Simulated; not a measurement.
## Formation energy and levels of the substitutional impurity Ir_Mo in Na2MoO4 (Fd-3m)

Charge states of Ir_Mo in Na2MoO4 (Fd-3m), set against the band edges. Model: a cell of 56 host atoms with 1 Mo taken out and 1 Ir put in.

Main program and level: unnamed code; place-levels on PBEsol runs: charge-transition levels and formation energies with image-charge correction and potential alignment at the atomic sites.

### 1. The starting structure

The cell holds 56 atoms: 16 Na, 7 Mo, 1 Ir and 32 O. Its edges and angles: a = 9.086 Å, b = 9.086 Å, c = 9.086 Å, α = 90.0°, β = 90.0°, γ = 90.0°. It derives from Na2MoO4 (space group Fd-3m). Nearest the centre at fractional (0.500, 0.500, 0.500): Ir20 at 0.00 Å, O30 at 1.77 Å, O39 at 1.77 Å, O36 at 1.77 Å, O49 at 1.77 Å, O26 at 3.74 Å, O27 at 3.74 Å, O25 at 3.74 Å.

Screening for the image-charge correction: ε∞ = 2.94, ε0 = 6.43, from a response run on this crystal (DFPT, PBEsol) at that run's own cell.

The cell's shortest repeat is 9.1 Å.

### 2. What was run first

A transition level is the Fermi level at which two charge states cost the same, so each charge needs its own total energy, at its own relaxed structure.

Random displacements of about 0.05 Å break the site symmetry at the start, so that the relaxation can reach a distorted minimum if there is one. Forces are taken at one point at (¼, ¼, ¼). The cell holds 2 electrons more than the neutral one, with a uniform background that keeps it neutral on the whole. The electron count is odd, so at least one spin is unpaired; this run locks the moment at 1 μB.

The sampling was tested on the host first: at the k-points planned (1x1x1 shifted 0.25 0.25 0.25) its energy lies 0.000 eV an atom from the dense-mesh value, under the bound of 0.02 eV set for this test; that bounds the host's error, not the defect's.

One state's input; the others differ in charge, spin, start and seed, and in occupations where the table says so.

Input file qm2_M1.relax/input.yaml:

```yaml
crystal:
  lattice:
    - [9.08573038, 0.0, 0.0]
    - [0.0, 9.08573038, 0.0]
    - [0.0, 0.0, 9.08573038]
  atoms:
    - { symbol: Na, position: [0.125, 0.125, 0.125] }
    - { symbol: Na, position: [0.125, 0.625, 0.625] }
[... 1 atom line left out ...]
    - { symbol: Na, position: [0.625, 0.625, 0.125] }
[... 4 atom lines left out ...]
    - { symbol: Na, position: [0.375, 0.375, 0.125] }
[... 4 atom lines left out ...]
    - { symbol: Na, position: [0.375, 0.625, 0.875] }
[... 5 atom lines left out ...]
    - { symbol: Mo, position: [0.5, 0.5, 0.5] }
[... 4 atom lines left out ...]
    - { symbol: O, position: [0.36275759, 0.36275759, 0.86275759] }
    - { symbol: O, position: [0.36275759, 0.86275759, 0.36275759] }
    - { symbol: O, position: [0.86275759, 0.36275759, 0.36275759] }
[... 2 atom lines left out ...]
    - { symbol: O, position: [0.38724241, 0.61275759, 0.61275759] }
[... 5 atom lines left out ...]
    - { symbol: O, position: [0.61275759, 0.61275759, 0.38724241] }
[... 2 atom lines left out ...]
    - { symbol: O, position: [0.61275759, 0.38724241, 0.61275759] }
[... 2 atom lines left out ...]
    - { symbol: O, position: [0.13724241, 0.63724241, 0.36275759] }
    - { symbol: O, position: [0.63724241, 0.13724241, 0.36275759] }
    - { symbol: O, position: [0.63724241, 0.63724241, 0.86275759] }
    - { symbol: O, position: [0.13724241, 0.36275759, 0.63724241] }
[... 1 atom line left out ...]
    - { symbol: O, position: [0.63724241, 0.36275759, 0.13724241] }
    - { symbol: O, position: [0.63724241, 0.86275759, 0.63724241] }
    - { symbol: O, position: [0.38724241, 0.38724241, 0.38724241] }
[... 3 atom lines left out ...]
    - { symbol: O, position: [0.36275759, 0.13724241, 0.63724241] }
    - { symbol: O, position: [0.36275759, 0.63724241, 0.13724241] }
[... 1 atom line left out ...]
    - { symbol: O, position: [0.86275759, 0.63724241, 0.63724241] }
  supercell: [1, 1, 1]
  defects: [{ substitution: { at: 19, symbol: Ir } }]
total_charge: -2
basis:
  ecutwfc: 420
  xc_grid: 2
hamiltonian:
  xc: pbesol
kpoints:
  mp_grid: { grid: [1, 1, 1], shift: [0.25, 0.25, 0.25] }
magnetization:
  spin_polarized: true
  initial_magnetization: 1
  spin_locking: { lock_magnetization: hard }
scf:
  occupations: { method: fixed }
  max_iter: 80
output:
  forces: true
  charged_corrections: { epsilon: 2.94, static_epsilon: 6.43 }
relax:
  f_tol: 0.02
  max_steps: 80
  random_displacement: { amplitude: 0.05, seed: 1592 }
checkpoint:
  write: "../qm2_M1.relax.run"
  compress: false
  write_wavefunctions: true
  write_every: 100000
```

Run with:

```sh
dft run input.yaml --threads 4 --pin off --max-ram 7536MiB --backend cpu --events-out ev --progress --plain --runs-dir out
```

Defect states can disperse in a cell of this size, so the energy is taken again at a 2×2×2 shifted mesh, on the relaxed structure.

The run of this state that the levels use, under PBEsol:

Input file qm2_M1.point/input.yaml:

```yaml
crystal:
  checkpoint: "../qm2_M1.relax.run"
  host: checkpoint
total_charge: -2
basis:
  ecutwfc: 420
  xc_grid: 2
hamiltonian:
  xc: pbesol
kpoints:
  mp_grid: { grid: [2, 2, 2], shift: [0.5, 0.5, 0.5] }
magnetization:
  spin_polarized: true
  initial_magnetization: 1
  spin_locking: { lock_magnetization: hard }
scf:
  occupations: { method: fermi_dirac, width: 0.01 }
  max_iter: 80
output:
  forces: true
  eigenvalues: true
  charged_corrections:
    epsilon: 2.94
    static_epsilon: 6.43
    defect_position: [0.5, 0.5, 0.5]
  eigenstates: { localisation: true }
  populations: true
  efg: {}
checkpoint:
  read: "../qm2_M1.relax.run"
  write: "../qm2_M1.point.run"
  compress: false
  write_wavefunctions: false
  write_every: 100000
```

Relaxations under PBEsol at one point at (¼, ¼, ¼); times on 4 threads of Arm Neoverse V1, shared host:

```
charge  moment (μB)  occupations    outcome  steps  largest displacement against the far atoms (Å)     time
    −2            1        fixed  converged     14                                            0.27  6.8 min
    −1            0        fixed  converged      5                                            0.09     52 s
     0            1        fixed  converged      7                                            0.15  2.5 min
    −1            2        fixed  converged     10                                            0.36    5 min
```

Single points under PBEsol at a 2×2×2 shifted mesh; times on 4 threads of Arm Neoverse V1, shared host:

```
charge  moment (μB)  occupations    outcome     time
    −2            1  fermi-dirac  converged  2.6 min
    −1            0  fermi-dirac  converged     55 s
     0            1  fermi-dirac  converged    2 min
    −1            2  fermi-dirac  converged  1.9 min
```

Distances (Å) from Ir20 to the nearest atoms after relaxation with PBEsol:

```
charge  moment (μB)      1.      2.      3.      4.       5.       6.
    −2            1  O 1.90  O 1.90  O 1.90  O 1.90  Na 3.63  Na 3.63
    −1            0  O 1.86  O 1.86  O 1.86  O 1.86  Na 3.71  Na 3.71
    −1            2  O 1.86  O 1.86  O 1.86  O 1.86  Na 3.64  Na 3.64
     0            1  O 1.81  O 1.81  O 1.81  O 1.81   O 3.71   O 3.71
```

### 3. place-levels, PBEsol

A charged cell interacts with its images and the background, and its potential has another zero than the host's. place-levels removes the first by a point-charge model, screened by the static dielectric constant since the ions have relaxed around the charge, and the second by comparing potentials at atoms far from the defect.

The host is a run of the defect-free crystal in the same cutoffs, grids and k-points, so that basis and sampling errors cancel in part in the differences. Its band edges come from a run of the primitive cell that searches the zone for them. Chemical potentials are energies per atom of Mo (bcc) and Ir (fcc), run with the same functional and cutoff.

Input file levels.point.yaml:

```yaml
host:
  run: host.point.run
  levels_from: { run: edges.point.run }
states: [qm2_M1.point.run, qm1.point.run, q0_M1.point.run, qm1_M2.point.run]
geometry_from:
  qm2_M1.point.run: qm2_M1.relax.run
  qm1.point.run: qm1.relax.run
  q0_M1.point.run: q0_M1.relax.run
  qm1_M2.point.run: qm1_M2.relax.run
  host.point.run: host.relax.run
chemical_potentials:
  Mo:
    energy: -4897.472233
    dataset: "<sha256 of the dataset>"
  Ir:
    energy: -11799.036216
    dataset: "<sha256 of the dataset>"
epsilon: 2.94
static_epsilon: 6.43
vertical:
  - { from: qm2_M1.point.run, to: qm2_M1.point_neutral.run }
  - { from: qm1.point.run, to: qm1.point_neutral.run }
  - { from: qm1_M2.point.run, to: qm1_M2.point_neutral.run }
```

Run with:

```sh
dft place-levels levels.point.yaml -- --threads 4 --pin off --max-ram 7536MiB
```

Numbers of over 12 decimals in the logs are rounded to 6 here.

What it wrote:

```text
[... repeated set-up lines and file paths are left out, and long positions are rounded to six places ...]
(0/-1) 3.401 eV above the valence edge, 1.047 eV under the conduction edge
(-1/-2) 4.541 eV above the valence edge (+5.152 eV without the band-filling correction), in the conduction band
formation energy of charge 0: +7.897 eV with the Fermi level at the valence edge
formation energy of charge -1: +11.298 eV with the Fermi level at the valence edge
formation energy of charge -2: +15.839 eV with the Fermi level at the valence edge
vertical -2 to 0: no energy, since no alignment is typed
  the change from vertical[0].from (qm2_M1.point.run) to vertical[0].to (qm2_M1.point_neutral.run): by its potential at epsilon 2.94 it stands at 0.499 0.501 0.500, with an rms radius of about 2.3 Å (1.6 1.2 1.2 Å across the planes of the cell's vectors); [...]
vertical -1 to 0: no energy, since no alignment is typed
  the change from vertical[1].from (qm1.point.run) to vertical[1].to (qm1.point_neutral.run): by its potential at epsilon 2.94 it stands at 0.501 0.500 0.500, with an rms radius of about 1.7 Å (1.0 1.0 1.0 Å across the planes of the cell's vectors); [...]
vertical -1 to 0: no energy, since no alignment is typed
  the change from vertical[2].from (qm1_M2.point.run) to vertical[2].to (qm1_M2.point_neutral.run): by its potential at epsilon 2.94 it stands at 0.501 0.500 0.500, with an rms radius of about 1.7 Å (1.0 0.7 1.3 Å across the planes of the cell's vectors); [...]
  edges by pbesol of host.levels_from (edges.point.run), its mesh sampled to repeats of 32.12 Å (the valence edge +0.044 eV and the conduction edge -0.058 eV from those of the host's own run), gap 4.449 eV; the host is sampled to repeats of 25.70 Å
  the defect's cells are sampled to repeats of 25.70 Å, like sampling
  charge 0: +0.000 eV for its dipole among its images, +0.000 omitted
  charge -1: -87661.5519 eV with its correction of +0.292 eV, at epsilon 6.43, aligned at sites: +0.0580 eV, mean over 23 atomic sites at or beyond 4.54 Å from the defect at [0.5000, 0.5000, 0.5000], with +0.000000 for the charge's moments and without [...]
  charge -2: -87652.2339 eV with its correction of +1.167 eV, at epsilon 6.43, aligned at sites: +0.1156 eV, mean over 23 atomic sites at or beyond 4.54 Å from the defect at [0.5000, 0.5000, 0.5000], with +0.000000 for the charge's moments and without [...]
  charge -1: states[3] (qm1_M2.point.run) stands 0.329 eV higher, with a moment of 2.00 μB against 0.00
  of states[2] (q0_M1.point.run): its displacements don't fall off away from the defect: farther atoms stand 0.014 Å off the host's places. [...]
  of states[1] (qm1.point.run): its alignment with the host at atomic sites is doubtful: the mean over the far sites moves by -0.0696 eV from their farther parts to their nearer, more than 0.05 eV. [...]
  of states[0] (qm2_M1.point.run): it parts from the run that its charge is read beside by 2 carriers, of which the mean alone is read, by its potential at epsilon 2.94, taken for that of held ions (one typed too small widens it): that is narrow, but one of [...]
  of states[3] (qm1_M2.point.run): its alignment with the host at atomic sites is doubtful: the mean over the far sites moves by -0.0885 eV from their farther parts to their nearer, more than 0.05 eV. [...]
  of vertical[0].from (qm2_M1.point.run): its displacements don't fall off away from the defect: farther atoms stand 0.048 Å off the host's places. [...]
  of vertical[0].to (qm2_M1.point_neutral.run): its displacements don't fall off away from the defect: farther atoms stand 0.048 Å off the host's places. [...]
  of vertical[1].from (qm1.point.run): its displacements don't fall off away from the defect: farther atoms stand 0.03 Å off the host's places. [...]
  vertical[1].to (qm1.point_neutral.run): levels filled in part (TS 0.014 eV): its energy is of no whole electron's
  of vertical[1].to (qm1.point_neutral.run): its displacements don't fall off away from the defect: farther atoms stand 0.03 Å off the host's places. [...]
  of vertical[2].from (qm1_M2.point.run): its displacements don't fall off away from the defect: farther atoms stand 0.036 Å off the host's places. [...]
  of vertical[2].to (qm1_M2.point_neutral.run): its displacements don't fall off away from the defect: farther atoms stand 0.036 Å off the host's places. [...]
```

It took 0.52 s on 4 threads of Arm Neoverse V1, shared host.

Levels between the charges placed, in eV above the valence top:

```
        gap (eV)  (0/−1)  (−1/−2)
PBEsol      4.45    3.40     4.54
```

Corrections by state:

```
charge  moment (μB)  image terms and alignment (eV)  band filling (eV)  ε used  over the lowest of its charge, as the program ranks them, band filling apart (eV)
     0          1.0                           0.000                  -       -                                                                              0.000
    −1          0.0                           0.292                  -    6.43                                                                              0.000
    −2          1.0                           1.167             -0.611    6.43                                                                              0.000
    −1          2.0                           0.297                  -    6.43                                                                              0.329
```

The charged structures listed were also run neutral, and place-levels reads from each pair, by the potential or the spins, how wide the charge is by which they differ; that can be the carrier of either run.

```
charge  rms radius (Å)  spread where it is widest against the cell (Å)  wide from (Å)  reading
    −1             1.7                                            0.98           1.57   narrow
    −2             2.3                                            1.57           1.57   narrow
```

The neutral runs of these pairs need not share the spin of the lowest neutral state, and very wide values only mean spread over the cell.

From the program's caveats on the states, each cut to its opening words:

- charge 0 (1 μB): its displacements don't fall off away from the defect: farther atoms stand 0.014 Å off the host's places
- charge −1: its alignment with the host at atomic sites is doubtful: the mean over the far sites moves by -0.0696 eV from their farther parts to their nearer, more than [...]
- charge −1: its displacements don't fall off away from the defect: farther atoms stand 0.03 Å off the host's places
- charge −2 (1 μB): it parts from the run that its charge is read beside by 2 carriers, of which the mean alone is read, by its potential at epsilon 2.94, taken for that of held [...]
- charge −2 (1 μB): a band-filling correction moves a carrier to the host's band edge, which changes its energy by -0.611 eV
- charge −2 (1 μB): its alignment with the host at atomic sites is doubtful: the mean over the far sites moves by -0.1424 eV from their farther parts to their nearer, more than [...]
- charge −2 (1 μB): its displacements don't fall off away from the defect: farther atoms stand 0.048 Å off the host's places
- charge −1 (2 μB): its alignment with the host at atomic sites is doubtful: the mean over the far sites moves by -0.0885 eV from their farther parts to their nearer, more than [...]
- charge −1 (2 μB): its displacements don't fall off away from the defect: farther atoms stand 0.036 Å off the host's places

Chemical potentials of the elements' reference phases, run alike. Formation energies (elemental references), with the Fermi level at the valence top and at the conduction bottom (gap 4.45 eV):

```
charge  at valence top (eV)  at conduction bottom (eV)  correction included (eV)
     0                 7.90                       7.90                      0.00
    −1                11.30                       6.85                      0.29
    −2                15.84                       6.94                      0.56
```

| Fermi level (eV) | lowest formation energy (eV) |
| --- | --- |
| 0.00 | 7.90 |
| 0.40 | 7.90 |
| 0.81 | 7.90 |
| 1.21 | 7.90 |
| 1.62 | 7.90 |
| 2.02 | 7.90 |
| 2.43 | 7.90 |
| 2.83 | 7.90 |
| 3.24 | 7.90 |
| 3.64 | 7.66 |
| 4.04 | 7.25 |
| 4.45 | 6.85 |

### 4. The same at the relaxations' own k-points

The relaxations' own energies give the levels at their sampling, for comparison.

Input file levels.relax_mesh.yaml:

```yaml
host:
  run: host.relax.run
  levels_from: { run: edges.relax.run }
states: [qm2_M1.relax.run, qm1.relax.run, q0_M1.relax.run, qm1_M2.relax.run]
chemical_potentials:
  Mo:
    energy: -4897.472233
    dataset: "<sha256 of the dataset>"
  Ir:
    energy: -11799.036216
    dataset: "<sha256 of the dataset>"
```

Run with:

```sh
dft place-levels levels.relax_mesh.yaml -- --threads 4 --pin off --max-ram 7536MiB
```

What it wrote:

```text
(0/-1) 3.401 eV above the valence edge, 1.047 eV under the conduction edge
[...]
formation energy of charge 0: +7.897 eV with the Fermi level at the valence edge
formation energy of charge -1: +11.298 eV with the Fermi level at the valence edge
formation energy of charge -2: +15.840 eV with the Fermi level at the valence edge
  edges by pbesol of host.levels_from (edges.relax.run), its mesh sampled to repeats of 32.12 Å (the valence edge +0.044 eV and the conduction edge -0.058 eV from those of the host's own run), gap 4.449 eV; the host is sampled to repeats of 12.85 Å
[... the lines on each state left out ...]
```

It took 0.16 s on 4 threads.

Levels between neighbouring charges, in eV above the valence top:

```
                        gap (eV)  (0/−1)  (−1/−2)
one point at (¼, ¼, ¼)      4.45    3.40     4.54
  a 2×2×2 shifted mesh      4.45    3.40     4.54
```

Going from one point at (¼, ¼, ¼) to a 2×2×2 shifted mesh moves the levels that carry no band-filling term by up to 0.00 eV and formation energies against the elements by up to 0.00 eV; band-filling terms, which differ between samplings, are in these energies.

### 5. Results

```
gap of the host                                                             : 4.45 eV (PBEsol)
level (0/minus 1)                                                           : 3.40 eV above the valence top
level (minus 1/minus 2)                                                     : 4.54 eV above the valence top, past the conduction bottom (5.15 eV above the valence top without the band-filling term)
lowest of the charges placed, just above the valence top (0.02 eV)          : 0
lowest of the charges placed, just below the conduction bottom (0.02 eV)    : −1
lowest formation energy at mid-gap of the charges run, elemental references : 7.90 eV
```

In words: Of the charges placed (−2, −1 and 0), the lowest changes at 3.40 eV (0/−1) above the valence top, in a gap of 4.45 eV. Charges above 0 were not placed, so these runs say nothing of levels that involve them. States placed: 0 at 1 μB; −1 at 0 μB and 2 μB; −2 at 1 μB. Other spin states or structures, where not listed, weren't placed. The program finds carriers beyond a band edge of the host and adds a band-filling term at charge −2 (-0.61 eV); steps to such a charge show no bound level, and a defect level inside a band would be read the same way. Ir is taken at its element; compounds, which aren't counted here, bound the chemical potentials and would shift these formation energies. Going from one point at (¼, ¼, ¼) to a 2×2×2 shifted mesh moves the levels that carry no band-filling term by up to 0.00 eV and formation energies against the elements by up to 0.00 eV; band-filling terms, which differ between samplings, are in these energies. The program doubts the alignment of potentials for at least one state, a sign that the cell is small. Limits: PBEsol makes the gap too small and tends to spread out bound carriers; where a gas molecule sets a chemical potential or the host's formation energy, its binding is uncorrected; spin–orbit coupling, which can matter with heavy atoms, is left out.

[Logs are printed without paths, hosts, clocks, repeated set-up lines and the standing remarks that a program may print on its own settings, such as how far it seeks lower states.]

[Hosts, paths, dates, database ids (printed as entryN), source tags and the programs' standing remarks are cut or masked in the printed files.]

[Where a table of states has a column of steps, it counts the stored structures, which are thinned; the runs took as many ionic steps or more.]

[A defect's name tells the site on which it was built; relaxed atoms can leave that site.]

[For some hosts the program warned that the k-mesh of the response run may be too coarse for force constants and the static dielectric constant; such warnings are not shown here.]
